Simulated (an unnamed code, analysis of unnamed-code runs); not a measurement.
# V_Bi in monolayer Bi: energy, spin and levels, part 3 of 3

We look for the structure, spin, formation energy and gap states of neutral V_Bi in monolayer Bi. Model: a cell of 18 host atoms with 1 Bi taken out.

unnamed code; plane-wave PAW DFT, PBE; supercells relaxed in a periodic cell with vacuum, the primitive cell and the final single points with the Coulomb interaction cut along the normal.

So far, gap on the k-mesh (eV): step 4 (band edges against the vacuum level) 0.574.

## (6) Energies and states on the vacuum scale

Level of this step: plane-wave PAW DFT, PBE, Coulomb cut-off along the normal; single point of a defect in a monolayer on the structure relaxed with PBE (unnamed code).

Single points with the cut-off give energies without the images along the normal, and levels against the vacuum; the images in the plane remain.

The cell differs from the one that the last finished run ended in (c 16.000 → 30.000 Å).

q0_M3.point.pbe/input.yaml

```yaml
crystal:
  lattice:
    - [13.02823987, 0.0, 0.0]
    - [-6.51411993, 11.28278669, 0.0]
    - [0.0, 0.0, 30.0]
  atoms:
    - { symbol: Bi, position: [-7.72e-06, 0.33502248, 0.53141342] }
    - { symbol: Bi, position: [0.22553009, 0.11534181, 0.47450857] }
[... 4 atom lines left out ...]
    - { symbol: Bi, position: [0.34625358, 0.34500518, 0.52803941] }
    - { symbol: Bi, position: [0.55538718, 0.11577599, 0.47449576] }
[... 3 atom lines left out ...]
    - { symbol: Bi, position: [0.66422661, 0.34522986, 0.52819581] }
[... 1 atom line left out ...]
    - { symbol: Bi, position: [0.63714487, 0.6079843, 0.49720921] }
    - { symbol: Bi, position: [0.88868071, 0.44680949, 0.47350355] }
[... 1 atom line left out ...]
    - { symbol: Bi, position: [0.8963642, 0.77985709, 0.46993658] }
  periodic: [true, true, false]
basis:
  ecutwfc: 420
  xc_grid: 2
hamiltonian:
  xc: pbe
kpoints:
  mp_grid: { grid: [2, 2, 1] }
magnetization:
  spin_polarized: true
  initial_magnetization: 3
  spin_locking: { lock_magnetization: hard }
scf:
  occupations: { method: fermi_dirac, width: 0.01 }
  max_iter: 60
output:
  forces: true
  eigenvalues: true
  eigenstates: { localisation: true }
  populations: true
  dos: { e_range: [-4, 4], de: 0.05, method: smearing }
checkpoint:
  write: "../q0_M3.point.pbe.run"
  compress: false
  write_wavefunctions: false
  write_every: 100000
```

Command:

```console
dft run input.yaml --threads 4 --pin off --max-ram 9420MiB --backend cpu --events-out ev --progress --plain --runs-dir out
```

Numbers of over 12 decimals in the logs are rounded to 6 here.

Output:

```text
[...]
Crystal: 17 atoms, lattice volume = 4409.846 Å³
Basis set: ecut = 420 eV, 86381 PW (Γ), exchange–correlation on 180×180×432 points (8 copies of the dense FFT grid, shifted against one another)
Bands: 155, of which v1, the nominal top of the filled ones, is band 128 counted from 1 (127 counted from 0)
Symmetry: 1 space group operations
[...]
k-points: 4
[...]
Starting moments: Σ|m| = 3 μB on 17 of 17 sites
[...]
SCF iter  15: F=-210737.231864 eV  HF=-210737.231864 eV  |F-HF|=1.72e-9  |Δ(HF+E_count)|=   7.51e-9  Δρ=1.14e-7 (↑1.14e-7 ↓1.09e-7)  dr2=1.23e-9  dr2_m=3.84e-10  M=3.000 μB ∫|m|=3.094 μB  ethr=5.35e-12  ⟨swp⟩=5.1  Hψ=2751  notcnv=0
SCF 1 converged in 15 iterations: F = -210737.231864 eV  dr2 = 1.23e-9
[...]
SCF converged after 15 iterations
[...]
Magnetization: 3.0000 μB (129.0000 up, 126.0000 down)
Absolute magnetization: 3.1124 μB (∫|ρ↑−ρ↓|, with the PAW one-centre terms)
[...]
Per-site moments (μB) at R_I (Å): [(0.067620, 1.251815), (-0.000729144, 1.254541), (0.011580, 1.248297), [... 14 left out ...]
Free energy (F): -210737.231864 eV
[...]
Internal energy: -210737.231864 eV  (E = F + TS)
E sigma→0 (E₀):  -210737.231864 eV
Entropy (-TS):   -0.000001 eV (-0.000 meV/atom)
Fermi energy:    -4.062942 (↑ -3.623717, ↓ -4.453552) eV
[...]
--- Forces (eV/Å), atoms counted from 1 ---
  atom   1  Bi     0.00007440    -0.00042592    -0.00041547
  atom   2  Bi     0.00028737     0.00066230    -0.00258774
  atom   3  Bi     0.00000528     0.00003782     0.00021781
  atom   4  Bi    -0.00010040    -0.00178099     0.00022026
  atom   5  Bi    -0.00129101     0.00175067    -0.00057947
  atom   6  Bi    -0.00154628     0.00006763     0.00085131
  atom   7  Bi     0.00185027     0.00209176     0.00189048
  atom   8  Bi    -0.00031349    -0.00137063    -0.00095835
  atom   9  Bi    -0.00259170    -0.00019396     0.00226532
  atom  10  Bi    -0.00010185     0.00192009    -0.00002442
  atom  11  Bi     0.00339606     0.00503547     0.00392729
  atom  12  Bi    -0.00127008     0.00114996     0.00242666
  atom  13  Bi     0.00465888    -0.00190148     0.00116040
  atom  14  Bi    -0.00292208    -0.00442800    -0.00819353
  atom  15  Bi     0.00291610    -0.00148266     0.00042658
  atom  16  Bi    -0.00181321    -0.00082676    -0.00154678
  atom  17  Bi    -0.00123813    -0.00030319     0.00094831
  max |Σ_I F_I| component: 2.87e-5 eV/Å
--- Band table (eV; the first three rows and the last of 8) ---
[...]
[... further k-points left out ...]
  ° read free of the cell's end (the report's vacuum.weakly_bound_levels)
--- Löwdin populations: 17 sites ---
  site symbol       q [e]    m [muB]
     0     Bi     14.9421     0.1322
     1     Bi     14.9618    -0.0153
     2     Bi     14.9536     0.0195
     3     Bi     14.9621     0.0043
     4     Bi     14.9523     0.1208
     5     Bi     14.9626     0.0392
     6     Bi     15.0193     0.7155
     7     Bi     14.9619    -0.0150
     8     Bi     14.9534     0.0192
     9     Bi     14.9599     0.0076
    10     Bi     14.9773     0.1340
    11     Bi     15.0193     0.7124
    12     Bi     14.9566    -0.0004
    13     Bi     14.9837     0.8331
    14     Bi     14.9618     0.0039
    15     Bi     14.9526     0.1204
    16     Bi     14.9771     0.1330
  spilling = 0.002127 (of n_electrons = 255.000000)
```

Elapsed: 4.3 min, on 4 threads of Arm Neoverse V1, shared host; peak memory 7.4 GiB.

With the cut-off the largest force on the relaxed structure is 0.010 eV/Å, so the structure stays at rest.

From eigenstates.tsv, first k-point; energies on the run's zero. The participation number counts the atoms that a state is spread over, of 17; bands count from 0.

```
spin  band  energy (eV)  occupation  participation  largest share on  share
down   120       -5.253        1.00            9.9               Bi8   0.16
down   121       -5.208        1.00           12.6               Bi6   0.16
down   122       -5.070        1.00           15.5              Bi10   0.10
down   123       -5.069        1.00           11.3              Bi17   0.14
down   124       -4.608        1.00           15.0              Bi10   0.09
down   125       -4.569        1.00           14.3               Bi7   0.12
down   126       -4.144        0.00            5.1              Bi14   0.41
down   127       -3.833        0.00           10.2              Bi14   0.17
down   128       -3.368        0.00           11.3              Bi10   0.17
down   129       -3.230        0.00            5.3               Bi7   0.30
down   130       -3.195        0.00           13.7               Bi9   0.10
  up   123       -5.155        1.00           15.2              Bi10   0.12
  up   124       -4.781        1.00           14.9              Bi12   0.12
  up   125       -4.777        1.00           13.2               Bi7   0.13
  up   126       -4.682        1.00            4.0              Bi14   0.48
  up   127       -4.164        1.00           13.5               Bi7   0.12
  up   128       -3.787        1.00            6.1              Bi12   0.27
  up   129       -3.461        0.00           14.5              Bi10   0.12
  up   130       -3.291        0.00           12.0              Bi11   0.13
  up   131       -3.177        0.00           13.1               Bi6   0.14
  up   132       -3.154        0.00           12.4               Bi5   0.11
  up   133       -3.122        0.00           14.7              Bi14   0.12
```

Under PBE at the first k-point of a 2×2×1 Γ-centred mesh, the highest filled state is spin up, spread over 6 of 17 atoms, and the lowest empty one, 0.36 eV below it, is spin down, spread over 5 of 17 atoms.

Valence electrons by atom (Löwdin), nearest atoms first, with the excess over far atoms of the same element, which can also hold differences between inequivalent host sites (the log counts sites from 0):

```
atom  distance from the centre (Å)  electrons  excess
Bi14                          2.00     14.984   0.030
Bi12                          2.90     15.019   0.065
 Bi7                          2.91     15.019   0.065
 Bi8                          4.28     14.962   0.008
 Bi2                          4.29     14.962   0.008
Bi15                          4.33     14.962   0.008
 Bi4                          4.35     14.962   0.008
Bi11                          4.41     14.977   0.023
```

The largest moments in the atoms' spheres: Bi14 0.36, Bi7 0.29, Bi12 0.29, Bi1 0.07, Bi11 0.06, Bi17 0.06 μB.

Formation energy from total energies, with Bi (A7 rhombohedral) as references:

```
total moment (μB)  formation energy (eV)
                3                   1.99
```

## (7) What came out

| Item | Value |
| --- | --- |
| valence top of the perfect sheet below vacuum | 4.16 eV |
| gap of the perfect sheet (PBE) | 0.57 eV |
| largest displacement, common shift taken out | 1.15 Å |
| atoms nearest to the centre | Bi 2.00, Bi 2.90, Bi 2.91, Bi 4.28, Bi 4.29, Bi 4.33, Bi 4.35 Å |
| formation energy, elements as references (PBE) | 1.99 eV |
| moment of the lowest state among those obtained | 3 μB |

In words: Under PBE the neutral defect costs 1.99 eV against the perfect sheet and the elements' reference phases, with the moment held at 3 μB, the only one obtained. The relaxation at 1 μB, for which no final energy on this scale was obtained, lay 0.56 eV lower in the relaxation cell, so this is not the lowest state and its energy is an upper bound. Not obtained: relaxation, charge 0 at 1 μB (time limit). What this leaves open: the images lie 13.0 Å apart in the plane; semilocal functionals make the gap too small and spread bound carriers; Kohn–Sham levels are not transition levels, and excitons, strong in sheets, are left out; spin–orbit coupling, which matters for the heavy atoms here, is left out; a free-standing sheet, no substrate.

[Logs are printed without paths, hosts, clocks, repeated set-up lines and the standing remarks that a program may print on its own settings, such as how far it seeks lower states.]

[Hosts, paths, dates, database ids (printed as entryN), source tags and the programs' standing remarks are cut or masked in the printed files.]

[Maps of the electrostatic potential energy from the unnamed code leave out the sawtooth potential of an applied field or a dipole correction, so their vacuum need not be flat.]
